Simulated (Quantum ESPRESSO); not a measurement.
# TlCl: valence-band photoemission, part 12 of 20

Aim: the valence spectrum of TlCl from He I to hard X-rays, and which orbitals make each feature.

Quantum ESPRESSO 7.5; DFT, PBE, plane waves, ultrasoft GBRV pseudopotentials, scalar-relativistic (the session's first sound run).

So far. Step 6 (With spin–orbit coupling: self-consistent run): The run ends at a pressure of 1.10 GPa. Step 10 (With PBEsol: self-consistent run): At this level the gap is 1.94 eV on the k-mesh of the self-consistent run, which can miss the band edges.

The database entry behind the starting cell differs from later determinations by our own check (0.1 to 0.3 % short, probably kX units), so it need not match the best structure at ambient conditions.

**13. With PBEsol: bands**

Level of this step: DFT, PBEsol, plane waves, ultrasoft GBRV pseudopotentials, scalar-relativistic (Quantum ESPRESSO).

The bands are solved at chosen points on the fixed potential.

bands.in reads:

```
&control
  calculation = 'bands'
  prefix = 'pes'
  outdir = './tmp'
  pseudo_dir = './pp'
  verbosity = 'high'
/
&system
  ibrav = 0
  nat = 2
  ntyp = 2
  ecutwfc = 40.0
  ecutrho = 200.0
  occupations = 'smearing'
  nbnd = 18
  smearing = 'fd'
  degauss = 0.00147
/
&electrons
  conv_thr = 1.2e-08
  mixing_beta = 0.5
  electron_maxstep = 120
  diago_full_acc = .true.
/
ATOMIC_SPECIES
Tl 204.3800 tl_pbesol_v1.2.uspp.F.UPF
Cl 35.4500 cl_pbesol_v1.4.uspp.F.UPF
CELL_PARAMETERS angstrom
 3.834000000 0.000000000 0.000000000
 0.000000000 3.834000000 0.000000000
 0.000000000 0.000000000 3.834000000
ATOMIC_POSITIONS crystal
Tl 0.000000000 0.000000000 0.000000000
Cl 0.500000000 0.500000000 0.500000000
K_POINTS crystal
92
 0.00000000 0.00000000 0.00000000 1
 0.00000000 0.03333333 0.00000000 1
 0.00000000 0.06666667 0.00000000 1
 0.00000000 0.10000000 0.00000000 1
 0.00000000 0.13333333 0.00000000 1
 0.00000000 0.16666667 0.00000000 1
 ! [... 84 more points ...]
 0.50000000 0.50000000 0.03333333 1
 0.50000000 0.50000000 0.00000000 1
```

On the command line:

```console
> OMP_NUM_THREADS=1 mpirun -n 4 pw.x -nk 4 -in bands.in > bands.out
```

Output:

```text
[banner, memory and clock lines left out]
Program PWSCF v.7.5 starts

          URL

     Atomic positions and unit cell read from directory:
     ./tmp/pes.save/

     Message from routine setup:
     using ibrav=0 with symmetry is DISCOURAGED, use correct ibrav instead

     G-vector sticks info

     bravais-lattice index     =            0
     lattice parameter (alat)  =       7.2452  a.u.
     unit-cell volume          =     380.3233 (a.u.)^3
     number of atoms/cell      =            2
     number of atomic types    =            2
     number of electrons       =        20.00
     number of Kohn-Sham states=           18
     kinetic-energy cutoff     =      40.0000  Ry
     charge density cutoff     =     200.0000  Ry
     Exchange-correlation= SLA  PW   PSX  PSC
                           (   1   4  10   8   0   0   0)

     celldm(1)=   7.245210  celldm(2)=   0.000000  celldm(3)=   0.000000
     celldm(4)=   0.000000  celldm(5)=   0.000000  celldm(6)=   0.000000

     crystal axes: (cart. coord. in units of alat)
               a(1) = (   1.000000   0.000000   0.000000 )
               a(2) = (   0.000000   1.000000   0.000000 )
               a(3) = (   0.000000   0.000000   1.000000 )

     reciprocal axes: (cart. coord. in units 2 pi/alat)
               b(1) = (  1.000000  0.000000  0.000000 )
               b(2) = (  0.000000  1.000000  0.000000 )
               b(3) = (  0.000000  0.000000  1.000000 )

     PseudoPot. # 1 for Tl read from file:
     ./pp/tl_pbesol_v1.2.uspp.F.UPF
     Pseudo is Ultrasoft + core correction, Zval = 13.0
     Generated by new atomic code, or converted to UPF format
     Using radial grid of  899 points,  6 beta functions with:
                l(1) =   0
                l(2) =   0
                l(3) =   1
                l(4) =   1
                l(5) =   2
                l(6) =   2
     Q(r) pseudized with  6 coefficients,  rinner =    1.100   1.100   1.100
                                                       1.100   1.100

     PseudoPot. # 2 for Cl read from file:
     ./pp/cl_pbesol_v1.4.uspp.F.UPF
     Pseudo is Ultrasoft + core correction, Zval =  7.0
     Generated by new atomic code, or converted to UPF format
     Using radial grid of  909 points,  6 beta functions with:
                l(1) =   0
                l(2) =   0
                l(3) =   1
                l(4) =   1
                l(5) =   2
                l(6) =   2
     Q(r) pseudized with  8 coefficients,  rinner =    1.300   1.300   1.300
                                                       1.300   1.300

     atomic species   valence    mass     pseudopotential
     Tl               13.00   204.38000     Tl( 1.00)
     Cl                7.00    35.45000     Cl( 1.00)

     48 Sym. Ops., with inversion, found

                                    s                        frac. trans.

      isym =  1     identity

 cryst.   s( 1) = (     1          0          0      )
                  (     0          1          0      )
                  (     0          0          1      )

 cart.    s( 1) = (  1.0000000  0.0000000  0.0000000 )
                  (  0.0000000  1.0000000  0.0000000 )
                  (  0.0000000  0.0000000  1.0000000 )

      isym =  2     180 deg rotation - cart. axis [0,0,1]

 cryst.   s( 2) = (    -1          0          0      )
                  (     0         -1          0      )
                  (     0          0          1      )

 cart.    s( 2) = ( -1.0000000  0.0000000  0.0000000 )
                  (  0.0000000 -1.0000000  0.0000000 )
                  (  0.0000000  0.0000000  1.0000000 )

      isym =  3     180 deg rotation - cart. axis [0,1,0]

 cryst.   s( 3) = (    -1          0          0      )
                  (     0          1          0      )
                  (     0          0         -1      )

 cart.    s( 3) = ( -1.0000000  0.0000000  0.0000000 )
                  (  0.0000000  1.0000000  0.0000000 )
                  (  0.0000000  0.0000000 -1.0000000 )

      isym =  4     180 deg rotation - cart. axis [1,0,0]

 cryst.   s( 4) = (     1          0          0      )
                  (     0         -1          0      )
                  (     0          0         -1      )

 cart.    s( 4) = (  1.0000000  0.0000000  0.0000000 )
                  (  0.0000000 -1.0000000  0.0000000 )
                  (  0.0000000  0.0000000 -1.0000000 )

      isym =  5     180 deg rotation - cart. axis [1,1,0]

 cryst.   s( 5) = (     0          1          0      )
[...]
cart.    s( 5) = (  0.0000000  1.0000000  0.0000000 )
[...]
isym =  6     180 deg rotation - cart. axis [1,-1,0]

 cryst.   s( 6) = (     0         -1          0      )
[...]
cart.    s( 6) = (  0.0000000 -1.0000000  0.0000000 )
[...]
isym =  7      90 deg rotation - cart. axis [0,0,-1]

 cryst.   s( 7) = (     0         -1          0      )
[...]
cart.    s( 7) = (  0.0000000  1.0000000  0.0000000 )
[...]
isym =  8      90 deg rotation - cart. axis [0,0,1]

 cryst.   s( 8) = (     0          1          0      )
[...]
cart.    s( 8) = (  0.0000000 -1.0000000  0.0000000 )
[...]
isym =  9     180 deg rotation - cart. axis [1,0,1]

 cryst.   s( 9) = (     0          0          1      )
[...]
cart.    s( 9) = (  0.0000000  0.0000000  1.0000000 )
[...]
isym = 10     180 deg rotation - cart. axis [-1,0,1]

 cryst.   s(10) = (     0          0         -1      )
[...]
cart.    s(10) = (  0.0000000  0.0000000 -1.0000000 )
[...]
isym = 11      90 deg rotation - cart. axis [0,1,0]

 cryst.   s(11) = (     0          0         -1      )
[...]
cart.    s(11) = (  0.0000000  0.0000000  1.0000000 )
[...]
isym = 12      90 deg rotation - cart. axis [0,-1,0]

 cryst.   s(12) = (     0          0          1      )
[...]
cart.    s(12) = (  0.0000000  0.0000000 -1.0000000 )
[...]
isym = 13     180 deg rotation - cart. axis [0,1,1]

 cryst.   s(13) = (    -1          0          0      )
[...]
cart.    s(13) = ( -1.0000000  0.0000000  0.0000000 )
[...]
isym = 14     180 deg rotation - cart. axis [0,1,-1]

 cryst.   s(14) = (    -1          0          0      )
[...]
cart.    s(14) = ( -1.0000000  0.0000000  0.0000000 )
[...]
isym = 15      90 deg rotation - cart. axis [-1,0,0]

 cryst.   s(15) = (     1          0          0      )
[...]
k(    8) = (   0.0000000   0.2333333   0.0000000), wk =   0.0217391
        k(    9) = (   0.0000000   0.2666667   0.0000000), wk =   0.0217391
        k(   10) = (   0.0000000   0.3000000   0.0000000), wk =   0.0217391
        k(   11) = (   0.0000000   0.3333333   0.0000000), wk =   0.0217391
        k(   12) = (   0.0000000   0.3666667   0.0000000), wk =   0.0217391
        k(   13) = (   0.0000000   0.4000000   0.0000000), wk =   0.0217391
        k(   14) = (   0.0000000   0.4333333   0.0000000), wk =   0.0217391
        k(   15) = (   0.0000000   0.4666667   0.0000000), wk =   0.0217391
        k(   16) = (   0.0000000   0.5000000   0.0000000), wk =   0.0217391
[...]
cryst. coord.
[...]
k(   85) = (   0.5000000   0.5000000   0.2333333), wk =   0.0217391
        k(   86) = (   0.5000000   0.5000000   0.2000000), wk =   0.0217391
        k(   87) = (   0.5000000   0.5000000   0.1666667), wk =   0.0217391
        k(   88) = (   0.5000000   0.5000000   0.1333333), wk =   0.0217391
        k(   89) = (   0.5000000   0.5000000   0.1000000), wk =   0.0217391
        k(   90) = (   0.5000000   0.5000000   0.0666667), wk =   0.0217391
        k(   91) = (   0.5000000   0.5000000   0.0333333), wk =   0.0217391
        k(   92) = (   0.5000000   0.5000000   0.0000000), wk =   0.0217391

     Dense  grid:    18037 G-vectors     FFT dimensions: (  36,  36,  36)

     Smooth grid:    13037 G-vectors     FFT dimensions: (  30,  30,  30)

     Dynamical RAM for                 wfc:       0.45 MB

     Dynamical RAM for     wfc (w. buffer):       0.45 MB

     Dynamical RAM for           str. fact:       0.55 MB

     Dynamical RAM for           local pot:       0.00 MB

     Dynamical RAM for          nlocal pot:       0.89 MB

     Dynamical RAM for                qrad:       2.27 MB

     Dynamical RAM for          rho,v,vnew:       1.89 MB

     Dynamical RAM for           G-vectors:       1.13 MB

     Dynamical RAM for          h,s,v(r/c):       0.06 MB

     Dynamical RAM for          <psi|beta>:       0.01 MB

     Dynamical RAM for                 psi:       0.89 MB

     Dynamical RAM for                hpsi:       0.89 MB

     Dynamical RAM for                spsi:       0.89 MB

     Dynamical RAM for      wfcinit/wfcrot:       0.90 MB

     Dynamical RAM for           addusdens:      13.07 MB

     Check: negative core charge=   -0.000007

     The potential is recalculated from file :
     ./tmp/pes.save/charge-density

     negative rho (up, down):  6.721E-02 0.000E+00
     Starting wfcs are   13 randomized atomic wfcs +    5 random wfcs

     Band Structure Calculation
     Davidson diagonalization with overlap

     Computing kpt #:     1  of    23 on this pool

     Computing kpt #:     2  of    23 on this pool

     Computing kpt #:     3  of    23 on this pool

     Computing kpt #:     4  of    23 on this pool

     Computing kpt #:     5  of    23 on this pool

     Computing kpt #:     6  of    23 on this pool

     Computing kpt #:     7  of    23 on this pool

     Computing kpt #:     8  of    23 on this pool
     c_bands:  1 eigenvalues not converged

     Computing kpt #:     9  of    23 on this pool

     Computing kpt #:    10  of    23 on this pool

     Computing kpt #:    11  of    23 on this pool

     Computing kpt #:    12  of    23 on this pool

     Computing kpt #:    13  of    23 on this pool

     Computing kpt #:    14  of    23 on this pool

     Computing kpt #:    15  of    23 on this pool

     Computing kpt #:    16  of    23 on this pool

     Computing kpt #:    17  of    23 on this pool

     Computing kpt #:    18  of    23 on this pool

     Computing kpt #:    19  of    23 on this pool

     Computing kpt #:    20  of    23 on this pool

     Computing kpt #:    21  of    23 on this pool

     Computing kpt #:    22  of    23 on this pool

     Computing kpt #:    23  of    23 on this pool

     ethr =  6.00E-11,  avg # of iterations = 69.3

     End of band structure calculation

          k = 0.0000 0.0000 0.0000 (  1647 PWs)   bands (ev):

    -8.5020  -4.6420  -4.6420  -4.3937  -4.3937  -4.3937   0.6315   3.7236
     3.7236   3.7236  12.9035  12.9035  13.0057  13.0057  13.0057  17.6118
    19.1194  19.1194

          k = 0.0000 0.0333 0.0000 (  1627 PWs)   bands (ev):

    -8.4994  -4.6416  -4.6396  -4.3942  -4.3942  -4.3936   0.6208   3.7281
     3.7281   3.7324  12.5912  12.9102  12.9916  12.9916  13.2804  17.6833
    19.1047  19.1047

          k = 0.0000 0.0667 0.0000 (  1631 PWs)   bands (ev):

    -8.4915  -4.6409  -4.6343  -4.3970  -4.3970  -4.3934   0.5893   3.7415
     3.7415   3.7586  12.1901  12.9303  12.9498  12.9498  13.5789  17.8847
    19.0680  19.0680

          k = 0.0000 0.1000 0.0000 (  1631 PWs)   bands (ev):

    -8.4788  -4.6401  -4.6248  -4.4017  -4.4017  -4.3926   0.5388   3.7632
     3.7632   3.8025  11.7498  12.8820  12.8820  12.9635  13.8779  18.1836
    19.0270  19.0270

          k = 0.0000 0.1333 0.0000 (  1631 PWs)   bands (ev):

    -8.4615  -4.6391  -4.6123  -4.4076  -4.4076  -4.3921   0.4722   3.7926
     3.7926   3.8640  11.2821  12.7912  12.7912  13.0096  14.1942  18.5404
    18.9996  18.9996

          k = 0.0000 0.1667 0.0000 (  1631 PWs)   bands (ev):

    -8.4405  -4.6378  -4.5971  -4.4147  -4.4147  -4.3917   0.3929   3.8285
     3.8285   3.9434  10.7993  12.6815  12.6815  13.0680  14.5392  18.9174
    18.9990  18.9990

          k = 0.0000 0.2000 0.0000 (  1631 PWs)   bands (ev):

    -8.4164  -4.6364  -4.5804  -4.4227  -4.4227  -4.3910   0.3050   3.8696
     3.8696   4.0406  10.3121  12.5578  12.5578  13.1380  14.9185  18.8816
    19.0329  19.0329

          k = 0.0000 0.2333 0.0000 (  1631 PWs)   bands (ev):

    -8.3903  -4.6352  -4.5626  -4.4310  -4.4310  -4.3904   0.2128   3.9143
     3.9143   4.1556   9.8297  12.4257  12.4257  13.2183  15.3335  18.4743
    19.1019  19.1051

          k = 0.0000 0.2667 0.0000 (  1639 PWs)   bands (ev):

[...]
19.0976  19.2165

          k = 0.0000 0.3000 0.0000 (  1642 PWs)   bands (ev):

[...]
19.0934  19.3664

          k = 0.0000 0.3333 0.0000 (  1630 PWs)   bands (ev):

[...]
19.0895  19.5531

          k = 0.0000 0.3667 0.0000 (  1626 PWs)   bands (ev):

[...]
19.0859  19.7744

          k = 0.0000 0.4000 0.0000 (  1630 PWs)   bands (ev):

[...]
19.0830  20.0277

          k = 0.0000 0.4333 0.0000 (  1630 PWs)   bands (ev):

[...]
19.0808  20.3101

          k = 0.0000 0.4667 0.0000 (  1630 PWs)   bands (ev):

[...]
k = 0.0000 0.5000 0.0000 (  1622 PWs)   bands (ev):

[...]
19.5301  20.4981

          k = 0.1667 0.5000 0.1667 (  1622 PWs)   bands (ev):

[...]
18.8353  20.3088

          k = 0.1333 0.5000 0.1333 (  1618 PWs)   bands (ev):

[...]
18.1704  20.1602

          k = 0.1000 0.5000 0.1000 (  1626 PWs)   bands (ev):

[...]
18.2401  20.0678

          k = 0.0667 0.5000 0.0667 (  1626 PWs)   bands (ev):

    -8.2332  -4.6147  -4.4809  -4.4667  -4.4649  -4.3919  -0.1741   3.9666
     4.1188   5.1118   7.4916  11.3835  11.8860  13.9749  17.0771  18.3741
    18.6700  20.0678

          k = 0.0333 0.5000 0.0333 (  1638 PWs)   bands (ev):

    -8.2404  -4.6240  -4.4777  -4.4740  -4.4711  -4.3876  -0.2352   4.1139
     4.1565   5.2213   7.2786  11.6320  11.7669  13.8644  16.7432  18.9009
    18.9122  20.1815

          k = 0.0000 0.5000 0.0000 (  1622 PWs)   bands (ev):

    -8.2428  -4.6267  -4.4764  -4.4764  -4.4730  -4.3857  -0.2555   4.1694
     4.1694   5.2597   7.2004  11.7230  11.7230  13.8270  16.6236  18.9837
    19.0789  20.2128

          k = 0.5000 0.5000 0.5000 (  1640 PWs)   bands (ev):

    -7.9344  -4.5816  -4.5816  -4.5816  -4.3202  -4.3202   3.0606   3.2268
     3.2268   3.2268   7.6698   7.6698   7.6698  17.9309  17.9309  17.9309
    21.7071  21.7071

          k = 0.5000 0.5000 0.4667 (  1640 PWs)   bands (ev):

[... further rows ...]
```

Elapsed: 13 s, on 4 MPI ranks of Arm Neoverse V1, shared host.

This step gave:

| Item | Value |
| --- | --- |
| gap on the path | 1.941 eV |
| least direct gap on the path | 1.941 eV |
| valence top on path | 2.00e-4 eV |

The electronic bands at the labelled points (eV, zero at the valence-band maximum; v1 is the highest filled band, c1 the lowest empty one):

```
          point     v4     v3     v2     v1    c1    c2    c3
              Γ  -4.63  -1.54  -1.54  -1.54  7.64  7.64  7.75
0.47 of the way  -5.05  -1.34  -1.34  -1.10  4.57  7.17  7.17
              X  -5.51  -1.09  -1.09   0.00  1.94  6.46  6.46
0.53 of the way  -4.86  -2.34  -1.16  -1.07  3.52  5.29  7.28
              M  -3.42  -3.04  -3.04  -1.05  4.81  4.81  8.24
0.47 of the way  -4.93  -2.40  -1.17  -0.52  3.88  5.43  7.21
              Γ  -4.63  -1.54  -1.54  -1.54  7.64  7.64  7.75
0.47 of the way  -4.75  -1.96  -1.96  -0.52  4.96  4.96  5.21
              R  -2.20  -2.03  -2.03  -2.03  2.41  2.41  2.41
0.53 of the way  -4.51  -2.19  -1.56  -1.19  3.61  4.11  6.47
              X  -5.51  -1.09  -1.09   0.00  1.94  6.46  6.46
      jump to R  -2.20  -2.03  -2.03  -2.03  2.41  2.41  2.41
0.47 of the way  -2.88  -2.55  -2.55  -1.63  3.45  3.45  4.46
              M  -3.42  -3.04  -3.04  -1.05  4.81  4.81  8.24
```

The electronic bands as a text plot (rows in eV, shown from -8.0 to 7.9 only):

```
    7.6 |+++         +    ++  ++++++
    6.9 |   +++   +++       ++                       ++++      +
    6.3 | +    ++++           +++   ++              +   ++    +
    5.6 |  +       ++       ++ +     +++ +         +  ++
    5.0 |            +++++++  +        ++ +       +          +  +
    4.3 |   +        ++  ++  +           + +        ++      + ++
    3.6 |    +      +      ++             + +    +++++       +
    3.0 |     +    +                       +++  +++   +    ++
    2.3 |      + ++                          ++++      ++ +
    1.6 |       +                                        +
    1.0 |
    0.3 |       *                                        *
   -0.4 |     ** ***        **       ****             ***
   -1.0 |  **********************   *    **         ******    ***
   -1.7 |***      ** *    *   ***********  ***  ********  ****
   -2.4 |           ***  *  **           *************    ****
   -3.0 |             ******                *    *          *****
   -3.7 |              ***                **      **            *
   -4.3 |*           **   *      ***     *          *
   -5.0 | ****     **      ******   *****            ***
   -5.7 |     *****                                     **
   -6.3 |
   -7.0 |
   -7.7 |
         Γ      X      M          Γ            R        X|R     M
```

Side by side:

```
                         quantity  this run  base run  difference
             gap on the path (eV)    1.9406    2.0831      -0.142
least direct gap on the path (eV)    1.9406    2.0831      -0.142
```

The two runs differ clearly in the gap on the path: 1.94 eV against 2.08 eV.

At this level the gap is 1.94 eV on the path.

(Part 12 of 20 ends here.)

[Logs are printed without paths, hosts, clocks, repeated set-up lines and the standing remarks that a program may print on its own settings, such as how far it seeks lower states.]

[Hosts, paths, dates, database ids (printed as entryN), source tags and the programs' standing remarks are cut or masked in the printed files.]

[Maps of the electrostatic potential energy from the unnamed code leave out the sawtooth potential of an applied field or a dipole correction, so their vacuum need not be flat; work functions include it.]

[Peak lists hold at most the 14 tallest peaks of each spectrum; further lines can be left out.]
